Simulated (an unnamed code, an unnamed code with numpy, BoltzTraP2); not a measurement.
# HfO2: band edges, effective masses and transport, part 3 of 3

How do electrons and holes move in HfO2? Find the band edges, their curvature and the transport coefficients against doping.

unnamed code; DFT PBEsol, scalar-relativistic, plane waves, PAW.

So far, gap on the ground-state mesh (eV): step 2 (a first look on a coarse mesh) 4.05; step 3 (relaxing the atoms, k-mesh 6×6×6, smearing width 0.02 eV) 3.98; step 5 (k-mesh 6×6×6, smearing width 0.01 eV, other band count) 3.98. Also hole density-of-states mass at 300 K (m_e): step 6 (Boltzmann transport at constant relaxation time) 3.71.

**7. BoltzTraP2**

A public code on the same bands checks the own sums.

This step: DFT PBEsol, scalar-relativistic, plane waves, PAW; rigid bands, constant relaxation time (BoltzTraP2 26.3.1).

Command:

```bash
$ btp2 -vv -n 4 interpolate -m 10 -e -0.14 -E 0.14 boltztrap.boltztrap
$ btp2 -vv -n 4 integrate interpolation.bt2 300:801:250
```

It took 4.1 s on 4 threads of Arm Neoverse V2, shared host; peak memory 1.4 GiB.

Resolved: 1.6 or more steps of the interpolation mesh to the thermal or Fermi wavevector, and some 400 points in the thermal shell; interpolated between the rows of .condtens and .halltens to the stated doping. Transport, by row:

```
T (K)  doping (cm^-3, + holes)  mu - E_VBM (eV)  S x (uV/K)  S y (uV/K)  S z (uV/K)  sigma/tau x (1/(Ω m s))  sigma/tau y (1/(Ω m s))  sigma/tau z (1/(Ω m s))  kappa_e/tau x (W/(m K s))  kappa_e/tau y (W/(m K s))  kappa_e/tau z (W/(m K s))  R_H xyz, B along z (cm³/C)  resolved by the mesh
  300                 -1.00e21            4.157       -72.8       -50.7       -79.3                  2.26e19                  1.58e19                  7.77e18                    1.58e14                    1.08e14                    5.37e13                    -0.00545                   yes
  300                 -3.00e20             4.06        -122       -99.8      -111.6                  6.89e18                  6.20e18                  2.41e18                    4.75e13                    3.76e13                    1.73e13                     -0.0189                   yes
  300                 -1.00e20            4.006      -189.7      -172.5      -173.6                  2.36e18                  2.27e18                  8.95e17                    1.51e13                    1.28e13                    5.54e12                     -0.0588                    no
  300                 -3.00e19            3.965      -281.5      -264.1      -266.3                  7.16e17                  7.06e17                  2.80e17                    4.40e12                    3.90e12                    1.60e12                      -0.198                   yes
  300                 -1.00e19            3.933      -372.4      -354.1      -357.7                  2.39e17                  2.39e17                  9.42e16                    1.45e12                    1.31e12                    5.27e11                      -0.595                   yes
  300                 -1.00e18            3.872      -569.1      -550.2      -554.7                  2.40e16                  2.42e16                  9.47e15                    1.44e11                    1.32e11                    5.23e10                       -5.93                   yes
  300                  1.00e18            0.134       618.7       688.1       670.5                  2.30e15                  1.94e16                  1.31e16                    1.00e10                    1.02e11                    6.86e10                        5.45                   yes
  300                  1.00e19            0.074         421         490       472.6                  2.28e16                  1.94e17                  1.31e17                    1.02e11                    1.03e12                    6.88e11                       0.544                   yes
  300                  3.00e19           0.0448       327.6         396       378.8                  6.73e16                  5.85e17                  3.91e17                    3.05e11                    3.08e12                    2.06e12                       0.181                   yes
  300                  1.00e20           0.0106       228.3       294.5       278.2                  2.12e17                  1.97e18                  1.30e18                    1.01e12                    1.02e13                    6.86e12                      0.0537                   yes
  300                  3.00e20          -0.0256       145.2       204.4       190.7                  5.54e17                  6.00e18                  3.85e18                    3.00e12                    3.07e13                    2.05e13                      0.0174                   yes
  300                  1.00e21          -0.0829        82.8       107.7       103.9                  1.38e18                  2.04e19                  1.24e19                    1.09e13                    1.08e14                    7.27e13                     0.00443                   yes
  550                 -1.00e21            4.143      -122.2       -94.4      -122.6                  2.22e19                  1.49e19                  7.63e18                    2.60e14                    1.79e14                    9.02e13                    -0.00549                   yes
  550                 -3.00e20            4.036      -196.7      -163.5      -191.7                  6.80e18                  5.46e18                  2.37e18                    8.00e13                    5.69e13                    2.91e13                     -0.0187                   yes
  550                 -1.00e20            3.966      -278.5        -246      -269.2                  2.30e18                  1.96e18                  8.22e17                    2.66e13                    1.92e13                    9.82e12                     -0.0569                   yes
  550                 -3.00e19            3.902        -377      -344.8      -366.1                  6.93e17                  6.04e17                  2.51e17                    7.96e12                    5.79e12                    2.94e12                      -0.191                   yes
  550                 -1.00e19            3.848      -470.1        -438      -458.8                  2.31e17                  2.03e17                  8.42e16                    2.65e12                    1.93e12                    9.80e11                      -0.574                   yes
  550                 -1.00e18            3.738      -667.8      -635.7      -656.2                  2.32e16                  2.04e16                  8.44e15                    2.64e11                    1.93e11                    9.75e10                       -5.74                   yes
  550                  1.00e18           0.2921       755.2       743.3       743.3                  1.83e15                  1.97e16                  1.26e16                    3.26e10                    1.49e11                    1.09e11                        4.39                   yes
  550                  1.00e19           0.1826         558         545       545.1                  1.83e16                  1.97e17                  1.26e17                    3.30e11                    1.49e12                    1.10e12                       0.438                   yes
  550                  3.00e19             0.13       464.8       450.3       450.8                  5.46e16                  5.91e17                  3.78e17                    9.93e11                    4.48e12                    3.29e12                       0.145                   yes
  550                  1.00e20           0.0707       366.4       346.6       348.1                  1.80e17                  1.97e18                  1.26e18                    3.33e12                    1.50e13                    1.10e13                      0.0428                   yes
  550                  3.00e20           0.0121       286.9         252       256.3                  5.22e17                  5.92e18                  3.76e18                    1.01e13                    4.58e13                    3.34e13                      0.0135                   yes
  550                  1.00e21          -0.0683       233.2         148       161.3                  1.70e18                  1.95e19                  1.24e19                    3.44e13                    1.62e14                    1.16e14                      0.0033                   yes
  800                 -1.00e21            4.119      -158.8        -134      -163.1                  2.13e19                  1.39e19                  7.39e18                    3.23e14                    2.26e14                    1.25e14                     -0.0056                   yes
  800                 -3.00e20            3.997      -246.4      -213.4      -246.5                  6.60e18                  4.83e18                  2.30e18                    1.01e14                    7.20e13                    3.88e13                     -0.0187                   yes
  800                 -1.00e20            3.909      -334.6      -299.9      -332.3                  2.22e18                  1.70e18                  7.82e17                    3.42e13                    2.44e13                    1.32e13                     -0.0565                   yes
  800                 -3.00e19            3.821      -435.8      -400.6      -432.6                  6.69e17                  5.20e17                  2.37e17                    1.03e13                    7.34e12                    3.97e12                      -0.189                   yes
  800                 -1.00e19            3.744      -529.7      -494.4      -526.2                  2.23e17                  1.74e17                  7.91e16                    3.43e12                    2.45e12                    1.32e12                      -0.567                   yes
  800                 -1.00e18            3.584      -727.8      -692.4      -724.1                  2.23e16                  1.75e16                  7.92e15                    3.43e11                    2.45e11                    1.32e11                       -5.67                   yes
  800                  1.00e18           0.4632       871.1       772.9       784.4                  2.17e15                  1.87e16                  1.22e16                    5.39e10                    1.92e11                    1.36e11                         3.3                   yes
  800                  1.00e19           0.3042       673.3       574.5       586.1                  2.17e16                  1.87e17                  1.22e17                    5.42e11                    1.93e12                    1.36e12                       0.329                   yes
  800                  3.00e19           0.2279       579.4       479.8       491.6                  6.53e16                  5.62e17                  3.66e17                    1.63e12                    5.79e12                    4.09e12                       0.109                   yes
  800                  1.00e20           0.1429       478.3         376       388.2                  2.18e17                  1.87e18                  1.22e18                    5.39e12                    1.94e13                    1.36e13                      0.0323                   yes
  800                  3.00e20           0.0613       390.5       281.1       294.6                  6.64e17                  5.58e18                  3.64e18                    1.59e13                    5.91e13                    4.11e13                      0.0103                   yes
  800                  1.00e21          -0.0427       302.9       177.2       193.4                  2.40e18                  1.81e19                  1.20e19                    5.03e13                    2.06e14                    1.39e14                     0.00276                   yes
```

Where its mesh resolves the carriers it lies within 3 µV/K of the own sums, in the mean over directions.

**8. Transport again, with the gap or the interpolation changed**

A gap that is too small overstates the minority carriers when hot, so the conduction bands are shifted up rigidly.

This step: DFT PBEsol, scalar-relativistic, plane waves, PAW (unnamed code with numpy post-processing).

Numbers from this step:

```
gap used : 5.89 eV
```

Mean of the diagonal. Seebeck coefficient against n-type doping:

```
n-type doping (cm^-3)  300 K (μV/K)  600 K (μV/K)  900 K (μV/K)
               1.0e17          -758          -866          -932
               1.0e18          -559          -668          -734
               3.0e18          -465          -574          -639
               1.0e19          -362          -470          -536
               3.0e19          -271          -377          -442
               1.0e20          -179          -278          -340
               3.0e20          -113          -196          -252
               1.0e21         -65.6          -121          -165
```

Mean of the diagonal. Seebeck coefficient against p-type doping:

```
p-type doping (cm^-3)  300 K (μV/K)  600 K (μV/K)  900 K (μV/K)
               1.0e17           859           961          1022
               1.0e18           660           763           824
               3.0e18           566           668           730
               1.0e19           462           565           626
               3.0e19           368           471           531
               1.0e20           268           369           428
               3.0e20           180           280           335
               1.0e21          97.4           192           234
```

Settings: bands on 10×8×8 points, 1204 star functions (5 a point), sums on 48×48×48; conduction bands shifted by 1.91 eV, to a gap of 5.89 eV (a typed value near the measured gaps).

For p-type 1e18 cm⁻³ at 900 K the Seebeck coefficient goes from 824 to 824 µV/K.

**9. Results**

```
gap                                                      : 3.976 eV, indirect
valence-band maximum                                     : Γ
conduction-band minimum                                  : Y
electron masses (mₑ)                                     : 0.974, 1.02, 3.75
hole masses (mₑ)                                         : 1.87, 2.07, 6.93
Seebeck coefficient at 300 K, n-type 1e19 cm⁻³ (x, y, z) : -372, -358, -358 µV/K
Seebeck coefficient at 300 K, p-type 1e19 cm⁻³ (x, y, z) : 423, 490, 473 µV/K
```

In words: HfO2 has an indirect gap of 3.98 eV at this level, from Γ to Y, with conductivity masses of 1.3 mₑ (from the curvature) for electrons and 2.6 mₑ for holes. The conduction valley is strongly anisotropic: its heaviest mass is 3.9 times its lightest. At 1e20 cm⁻³ and 300 K the power factor over τ is larger for holes, by a factor of 1.6; equal relaxation times are assumed, which favours heavy bands. BoltzTraP2 and the finer own interpolation differ by 1 µV/K in the median over 11 shared points, 2 at most. Between 1e17 and 1e18 cm⁻³ the Seebeck coefficient of holes falls by 198 µV/K, the (k/e) ln 10 = 198 µV/K a decade of a non-degenerate gas. Semilocal functionals usually give gaps that are too small, and light masses that are too light along with them. Spin–orbit coupling is left out, which can shift and split bands of the heavier elements. The cell is held at the given size, where this functional leaves a pressure of -1.9 GPa; gaps, masses and elastic constants belong to that cell. Heavy hole masses rest on level differences of a few meV, which the changing plane-wave count disturbs at this cutoff; they can be off by a quarter.

[Launcher and loader lines and one remark on files are left out of these logs.]

[Logs are printed without paths, hosts, clocks, repeated set-up lines and the standing remarks that a program may print on its own settings, such as how far it seeks lower states.]

[Hosts, paths, dates, database ids (printed as entryN), source tags and the programs' standing remarks are cut or masked in the printed files.]
